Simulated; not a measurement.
# RbCl (Pm-3m): phonons against volume, part 2 of 5

Which modes of RbCl drive its thermal expansion? The starting cell is a computed one from a database.

DFT LDA, scalar-relativistic, plane waves, PAW.

So far. Step 2 (A first coarse run): The start is under -2.3 GPa at this level and looks like an insulator or semiconductor on this mesh.

### Step 4. A second relaxation

The relaxation is run once more from where the first one ended, as the script does after a large change of volume or of the gap, with mesh and occupations reviewed.

Contents of input.yaml:

```yaml
crystal:
  lattice:
    - [3.7846844437, 0.0, 0.0]
    - [0.0, 3.7846844437, 0.0]
    - [0.0, 0.0, 3.7846844437]
  atoms:
    - { symbol: Rb, position: [0.0, 0.0, 0.0] }
    - { symbol: Cl, position: [0.5, 0.5, 0.5] }
kpoints:
  mp_grid: { grid: [6, 6, 6] }
hamiltonian:
  xc: lda
scf:
  occupations: { method: gaussian, width: 0.02 }
output:
  forces: true
  stress: true
  eigenvalues: true
  write_density: true
  write_potential: true
  elf: true
  volumetric_format: npy
relax:
  adjacent_minimum: "off"
  f_tol: 0.005
  max_steps: 80
  cell: { stress_tol: 0.05 }
```

Command:

```bash
dft run input.yaml --threads 2 --pin off --max-ram 5120MiB --backend cpu --events-out ev --progress --plain --runs-dir out
```

Numbers of over 12 decimals in the logs are rounded to 6 here.

The log of the run:

```text
[...]
Crystal: 2 atoms, lattice volume = 54.211 Å³
Basis set: ecut = 420 eV, 1021 PW (Γ)
Bands: 12, of which v1, the nominal top of the filled ones, is band 8 counted from 1 (7 counted from 0)
Symmetry: 48 space group operations
[...]
k-points: 20 of 216
[...]
SCF iter   1: F=—  HF=-4218.758582 eV  |F-HF|=—  |Δ(HF+E_count)|=         —  Δρ=6.57e-3  dr2=2.51e-2  ethr=1.77e-3  ⟨swp⟩=8.2  Hψ=1715  notcnv=0
[...]
SCF iter   6: F=-4218.751426 eV  HF=-4218.751426 eV  |F-HF|=1.08e-9  |Δ(HF+E_count)|=   4.95e-9  Δρ=2.33e-6  dr2=1.80e-9  ethr=1.01e-10  ⟨swp⟩=6.5  Hψ=1445  notcnv=0
SCF 1 converged in 6 iterations: F = -4218.751426 eV  dr2 = 1.80e-9
[...]
relax step   1: F+E_penalty+E_count = -4218.75142555 eV  Δ(F+E_penalty+E_count) = +0.000e0 eV  max|allowed force component| = 3.057e-30 eV/Å  Δτ_max = 0.0000 Å  P = +0.008 GPa  Ω = 54.211 Å³  (6 SCF iters, dr2 threshold 1.00e-7 eV, accepted)
[...]
SCF iter   1: F=—  HF=-4218.751419 eV  |F-HF|=—  |Δ(HF+E_count)|=         —  Δρ=2.19e-6  dr2=1.70e-9  ethr=1.03e-7  ⟨swp⟩=3.5  Hψ=2477  notcnv=0
eigensolver tolerance schedule: the retry pair's looser diagonalisation over-reported the residual by 9726.54 of it (diagonalisation noise at 0.48 of the residual, at the tolerance the schedule requests for it); recorded, not acted on — ethr = c·dr2/N_el stays at c = 1.0e-1
[...]
SCF iter   2: F=—  HF=-4218.751426 eV  |F-HF|=—  |Δ(HF+E_count)|=   6.70e-6  Δρ=8.83e-7  dr2=1.51e-10  ethr=1.06e-11  ⟨swp⟩=3.0  Hψ=554  notcnv=0
[...]
SCF iter   4: F=-4218.751426 eV  HF=-4218.751426 eV  |F-HF|=9.09e-13  |Δ(HF+E_count)|=  4.55e-12  Δρ=1.03e-7  dr2=1.36e-12  ethr=1.00e-12  ⟨swp⟩=5.9  Hψ=986  notcnv=0
SCF 2 converged in 4 iterations: F = -4218.751426 eV  dr2 = 1.36e-12
relax step   2: F+E_penalty+E_count = -4218.75142555 eV  Δ(F+E_penalty+E_count) = -5.130e-10 eV  max|allowed force component| = 4.076e-30 eV/Å  Δτ_max = 0.0000 Å  P = +0.008 GPa  Ω = 54.211 Å³  stress off target by 7.74e-3 GPa  SCF on the basis re-selected at this cell (its energy is not comparable with the rows above)  (4 SCF iters)
basis re-selected at this cell: Δ(F+E_penalty+E_count) = -5.130e-10 eV, ΔP = -0.000 GPa vs the last step (what re-selecting the basis moved, of the pressure what is left beyond the Pulay correction that the steps carried, after the strain that the cell walked since its last selection, with what the two solves' SCF thresholds leave and, on support functions, any second-order correction that the steps lacked; it is no  [...]
SCF converged after 4 iterations
Free energy (F): -4218.751426 eV
[...]
Internal energy: -4218.751426 eV  (E = F + TS)
E sigma→0 (E₀):  -4218.751426 eV
Fermi energy:    5.924957 eV
[...]
--- Stress (GPa, compression-positive) ---
        0.007742      -0.000000       0.000000
        0.000000       0.007742       0.000000
        0.000000       0.000000       0.007742
  P = ⅓ Tr σ = 0.0077 GPa (0.077 kbar)
--- Band table (eV; the first three rows and the last of 20) ---
  k-point 0: bands = [... 4 lower, -4.7975, 3.3015, 3.3015, 3.3015, 8.4765, 9.1777, 9.1777, 14.5799]
  k-point 1: bands = [... 4 lower, -4.7694, 2.7377, 3.2538, 3.2538, 9.2266, 9.4251, 9.9217, 14.4002]
  k-point 2: bands = [... 4 lower, -4.7122, 1.8569, 3.1542, 3.1542, 10.1132, 10.7764, 11.4639, 13.9687]
  k-point 19: bands = [... 4 lower, -5.2562, 1.8056, 1.8056, 1.8056, 13.2524, 13.2524, 13.2524, 13.5354]
--- Relaxed structure (1 steps of the walk, 1 accepted, 1 SCFs on fresh bases) ---
[...]
cell:  # Å, volume = 54.2112 Å³
    - [3.7846844437, 0.0, 0.0]
    - [0.0, 3.7846844437, 0.0]
    - [0.0, 0.0, 3.7846844437]
  atoms:
    - { symbol: Rb, position: [0.0, 0.0, 0.0] }
    - { symbol: Cl, position: [0.5, 0.5, 0.5] }
```

Wall time 2.5 s (2 threads of AMD EPYC 9R45, shared host); peak memory 0.36 GiB.

Little changed from the start: no atom moved by 0.005 Å and no cell edge by 0.1 %.

This step gave:

| Property | Result |
| --- | --- |
| pressure | 0.007742 GPa |

Valence density in the ac plane at fractional y = 0.000, with atoms of Rb within 0.2 Å of it. It is the smooth field of the valence electrons, not physical close to the nuclei.

Ten even steps from '_' (0.0 e/Å³) to '@' (2.0 e/Å³), each cell a mean:
```
%%@@%%==..__________..++@@@@
@@@@**::..__________..--##@@
++==::..______________..--==
....____________________....
____________________________
____________________________
____________________________
____________________________
..__________________________
==--::________________..::--
%%##++::______________--++##
@@@@%%==..__________..++@@@@
++%%@@++..__________::**@@%%
```
Columns run along a (3.8 Å), rows up along c (3.8 Å). Atoms in or near the plane, at fractional coordinates: Rb at (0.00, 0.00).

Electrostatic potential energy in the ac plane at fractional y = 0.000, with atoms of Rb within 0.2 Å of it. With pseudopotentials it is smooth inside the atoms' cores, unlike the true potential.

Ten even steps from '0' (-113 eV) to '9' (10 eV), each cell a mean:
```
01489999999730
24689999999863
78899999999987
99999999999999
99999999999999
99999999999999
99999999999999
99999999999999
99999999999999
88999999999988
46799999999875
01589999999741
00379999999620
```
Columns run along a (3.8 Å; values clipped at the 3rd and 97th percentile), rows up along c (3.8 Å). Atoms in or near the plane, at fractional coordinates: Rb at (0.00, 0.00).

ELF in the ac plane at fractional y = 0.000, with atoms of Rb within 0.2 Å of it. It is the smooth field of the valence electrons, not physical close to the nuclei.

Values, 13 rows by 14 columns, each cell a mean:
```
0.25 0.53 0.82 0.86 0.70 0.28 0.03 0.01 0.07 0.40 0.75 0.87 0.77 0.45
0.73 0.80 0.86 0.80 0.54 0.16 0.02 0.01 0.04 0.25 0.63 0.84 0.86 0.78
0.86 0.85 0.80 0.57 0.24 0.05 0.02 0.01 0.02 0.08 0.31 0.67 0.82 0.86
0.74 0.68 0.51 0.22 0.07 0.02 0.02 0.02 0.02 0.03 0.08 0.31 0.56 0.70
0.29 0.22 0.12 0.04 0.02 0.02 0.03 0.03 0.03 0.02 0.02 0.06 0.14 0.24
0.03 0.02 0.02 0.02 0.02 0.03 0.04 0.04 0.04 0.03 0.02 0.02 0.02 0.03
0.02 0.01 0.01 0.02 0.02 0.03 0.04 0.04 0.04 0.03 0.02 0.01 0.01 0.02
0.17 0.13 0.06 0.03 0.02 0.03 0.03 0.04 0.03 0.02 0.02 0.03 0.08 0.14
0.61 0.54 0.35 0.13 0.04 0.02 0.02 0.03 0.02 0.02 0.05 0.19 0.40 0.56
0.85 0.84 0.75 0.47 0.18 0.04 0.02 0.02 0.02 0.06 0.23 0.58 0.78 0.84
0.83 0.85 0.86 0.75 0.44 0.11 0.02 0.01 0.03 0.18 0.52 0.81 0.86 0.85
0.39 0.62 0.83 0.85 0.67 0.25 0.03 0.01 0.06 0.37 0.73 0.87 0.80 0.55
0.05 0.35 0.78 0.86 0.74 0.33 0.04 0.01 0.09 0.45 0.78 0.86 0.70 0.24
```
Columns run along a (3.8 Å), rows up along c (3.8 Å). Atoms in or near the plane, at fractional coordinates: Rb at (0.00, 0.00).

### Step 5. Relaxing to small residual forces and stress

The relaxation is repeated with tighter thresholds on force and stress, since phonons are sensitive to what is left; a change of mesh or smearing in the input moves the cell too.

input.yaml, the sections that differ from step 4:

```yaml
kpoints:
  mp_grid: { grid: [8, 8, 8] }
scf:
  occupations: { method: fixed }
relax:
  adjacent_minimum: "off"
  f_tol: 0.001
  max_steps: 60
  cell: { stress_tol: 0.01 }
# crystal, hamiltonian, output: as in step 4
```

The log of the run:

```text
[...]
Crystal: 2 atoms, lattice volume = 54.211 Å³
Basis set: ecut = 420 eV, 1021 PW (Γ)
Bands: 12, of which v1, the nominal top of the filled ones, is band 8 counted from 1 (7 counted from 0)
Symmetry: 48 space group operations
[...]
k-points: 35 of 512
[...]
SCF iter   1: F=—  HF=-4218.758671 eV  |F-HF|=—  |Δ(HF+E_count)|=         —  Δρ=6.55e-3  dr2=2.48e-2  ethr=1.77e-3  ⟨swp⟩=6.1  Hψ=2441  notcnv=0  defer=60
[...]
SCF iter   6: F=-4218.751474 eV  HF=-4218.751474 eV  |F-HF|=6.17e-10  |Δ(HF+E_count)|=   3.08e-9  Δρ=1.96e-6  dr2=1.14e-9  ethr=8.19e-11  ⟨swp⟩=9.1  Hψ=3248  notcnv=0
SCF 1 converged in 6 iterations: F = -4218.751474 eV  dr2 = 1.14e-9
[...]
relax step   1: F+E_penalty+E_count = -4218.75147407 eV  Δ(F+E_penalty+E_count) = +0.000e0 eV  max|allowed force component| = 1.972e-30 eV/Å  Δτ_max = 0.0000 Å  P = +0.007 GPa  Ω = 54.211 Å³  (6 SCF iters, dr2 threshold 1.00e-7 eV, accepted)
[...]
SCF iter   4: F=-4218.751474 eV  HF=-4218.751474 eV  |F-HF|=0.00e0  |Δ(HF+E_count)|=  9.09e-13  Δρ=4.35e-8  dr2=5.54e-13  ethr=1.00e-12  ⟨swp⟩=9.8  Hψ=2676  notcnv=0
SCF 2 converged in 4 iterations: F = -4218.751474 eV  dr2 = 5.54e-13
relax step   2: F+E_penalty+E_count = -4218.75147407 eV  Δ(F+E_penalty+E_count) = -3.065e-10 eV  max|allowed force component| = 5.259e-31 eV/Å  Δτ_max = 0.0000 Å  P = +0.007 GPa  Ω = 54.211 Å³  stress off target by 7.16e-3 GPa  SCF on the basis re-selected at this cell (its energy is not comparable with the rows above)  (4 SCF iters)
[...]
SCF converged after 4 iterations
Free energy (F): -4218.751474 eV
[...]
Internal energy: -4218.751474 eV  (E = F + TS)
E sigma→0 (E₀):  -4218.751474 eV
Fermi energy:    3.373223 eV
[...]
--- Stress (GPa, compression-positive) ---
        0.007159       0.000000       0.000000
       -0.000000       0.007159       0.000000
        0.000000       0.000000       0.007159
  P = ⅓ Tr σ = 0.0072 GPa (0.072 kbar)
--- Band table (eV; the first three rows and the last of 35) ---
  k-point 0: bands = [... 4 lower, -4.7974, 3.3014, 3.3014, 3.3014, 8.4765, 9.1777, 9.1777, 14.5799]
  k-point 1: bands = [... 4 lower, -4.7811, 2.9563, 3.2736, 3.2736, 8.9227, 9.3176, 9.6108, 14.4644]
  k-point 2: bands = [... 4 lower, -4.7410, 2.2685, 3.2046, 3.2046, 9.7241, 9.9658, 10.6849, 14.3008]
  k-point 34: bands = [... 4 lower, -5.2562, 1.8056, 1.8056, 1.8056, 13.2523, 13.2523, 13.2523, 13.5353]
--- Relaxed structure (1 steps of the walk, 1 accepted, 1 SCFs on fresh bases) ---
[...]
cell:  # Å, volume = 54.2112 Å³
    - [3.7846844437, 0.0, 0.0]
    - [0.0, 3.7846844437, 0.0]
    - [0.0, 0.0, 3.7846844437]
  atoms:
    - { symbol: Rb, position: [0.0, 0.0, 0.0] }
    - { symbol: Cl, position: [0.5, 0.5, 0.5] }
```

Wall time 2.1 s (2 threads); peak memory 0.36 GiB; 1.8 s of CPU time.

Little changed from the start: no atom moved by 0.005 Å and no cell edge by 0.1 %.

This step gave:

| Property | Result |
| --- | --- |
| pressure | 0.007159 GPa |

ELF in the ac plane at fractional y = 0.000, with atoms of Rb within 0.2 Å of it. It is the smooth field of the valence electrons, not physical close to the nuclei.

Values, 13 rows by 14 columns, each cell a mean:
```
0.25 0.53 0.82 0.86 0.70 0.28 0.03 0.01 0.07 0.40 0.75 0.87 0.77 0.45
0.73 0.80 0.86 0.80 0.54 0.16 0.02 0.01 0.04 0.25 0.63 0.84 0.86 0.78
0.86 0.85 0.80 0.57 0.24 0.05 0.02 0.01 0.02 0.08 0.31 0.67 0.82 0.86
0.74 0.68 0.51 0.22 0.07 0.02 0.02 0.02 0.02 0.03 0.08 0.31 0.56 0.70
0.29 0.22 0.12 0.04 0.02 0.02 0.03 0.03 0.03 0.02 0.02 0.06 0.14 0.24
0.03 0.02 0.02 0.02 0.02 0.03 0.04 0.04 0.04 0.03 0.02 0.02 0.02 0.03
0.02 0.01 0.01 0.02 0.02 0.03 0.04 0.04 0.04 0.03 0.02 0.01 0.01 0.02
0.17 0.13 0.06 0.03 0.02 0.03 0.03 0.04 0.03 0.02 0.02 0.03 0.08 0.14
0.61 0.54 0.35 0.13 0.04 0.02 0.02 0.03 0.02 0.02 0.05 0.19 0.40 0.56
0.85 0.84 0.75 0.47 0.18 0.04 0.02 0.02 0.02 0.06 0.23 0.58 0.78 0.84
0.83 0.85 0.86 0.75 0.44 0.11 0.02 0.01 0.03 0.18 0.52 0.81 0.86 0.85
0.39 0.62 0.83 0.85 0.67 0.25 0.03 0.01 0.06 0.37 0.73 0.87 0.80 0.55
0.05 0.35 0.78 0.86 0.74 0.33 0.04 0.01 0.09 0.45 0.78 0.86 0.70 0.24
```
Columns run along a (3.8 Å), rows up along c (3.8 Å). Atoms in or near the plane, at fractional coordinates: Rb at (0.00, 0.00).

Valence density in the ac plane at fractional y = 0.000, with atoms of Rb within 0.2 Å of it. It is the smooth field of the valence electrons, not physical close to the nuclei.

Ten even steps from '0' (0.0 e/Å³) to '9' (2.0 e/Å³), each cell a mean:
```
89841000001599
99621000001379
54210000000134
11000000000011
00000000000000
00000000000000
00000000000000
00000000000000
10000000000000
43200000000123
87520000000357
99841000001599
58951000002698
```
Columns run along a (3.8 Å), rows up along c (3.8 Å). Atoms in or near the plane, at fractional coordinates: Rb at (0.00, 0.00).

Electrostatic potential energy in the ac plane at fractional y = 0.000, with atoms of Rb within 0.2 Å of it. With pseudopotentials it is smooth inside the atoms' cores, unlike the true potential.

Values in eV, 13 rows by 14 columns, each cell a mean:
```
-113 -100  -56  -12    0    5    7    7    7    4   -1  -22  -69 -105
 -79  -59  -27   -4    3    6    8    8    7    6    2  -10  -35  -66
 -19  -13   -4    2    6    7    8    9    8    7    5    0   -6  -15
   0    1    3    6    7    8    9    9    9    8    7    5    3    0
   5    6    7    8    9    9   10   10   10    9    8    7    6    6
   7    7    8    9    9   10   10   10   10   10    9    8    8    7
   7    7    8    9    9   10   10   10   10   10    9    8    8    7
   6    6    7    8    9    9   10   10   10    9    9    8    7    6
   2    3    5    7    8    9    9    9    9    9    8    6    4    3
 -11   -8   -2    3    6    8    9    9    8    7    6    2   -3   -9
 -53  -39  -17   -2    4    7    8    8    8    6    3   -5  -22  -43
-112  -93  -49  -10    1    5    7    8    7    5    0  -19  -61 -100
-113 -112  -68  -16    0    5    7    7    7    4   -2  -28  -83 -113
```
Columns run along a (3.8 Å; values clipped at the 3rd and 97th percentile), rows up along c (3.8 Å). Atoms in or near the plane, at fractional coordinates: Rb at (0.00, 0.00).

The residual pressure is 0.0072 GPa, small enough for phonons.

(Part 2 of 5 ends here.)

[Logs are printed without paths, hosts, clocks, repeated set-up lines and the standing remarks that a program may print on its own settings, such as how far it seeks lower states.]

[Hosts, paths, dates, database ids (printed as entryN), source tags and the programs' standing remarks are cut or masked in the printed files.]

[A step with changed settings may run another functional than the one named; its input shows which.]

[Of the runs on displaced cells, only some may be shown.]
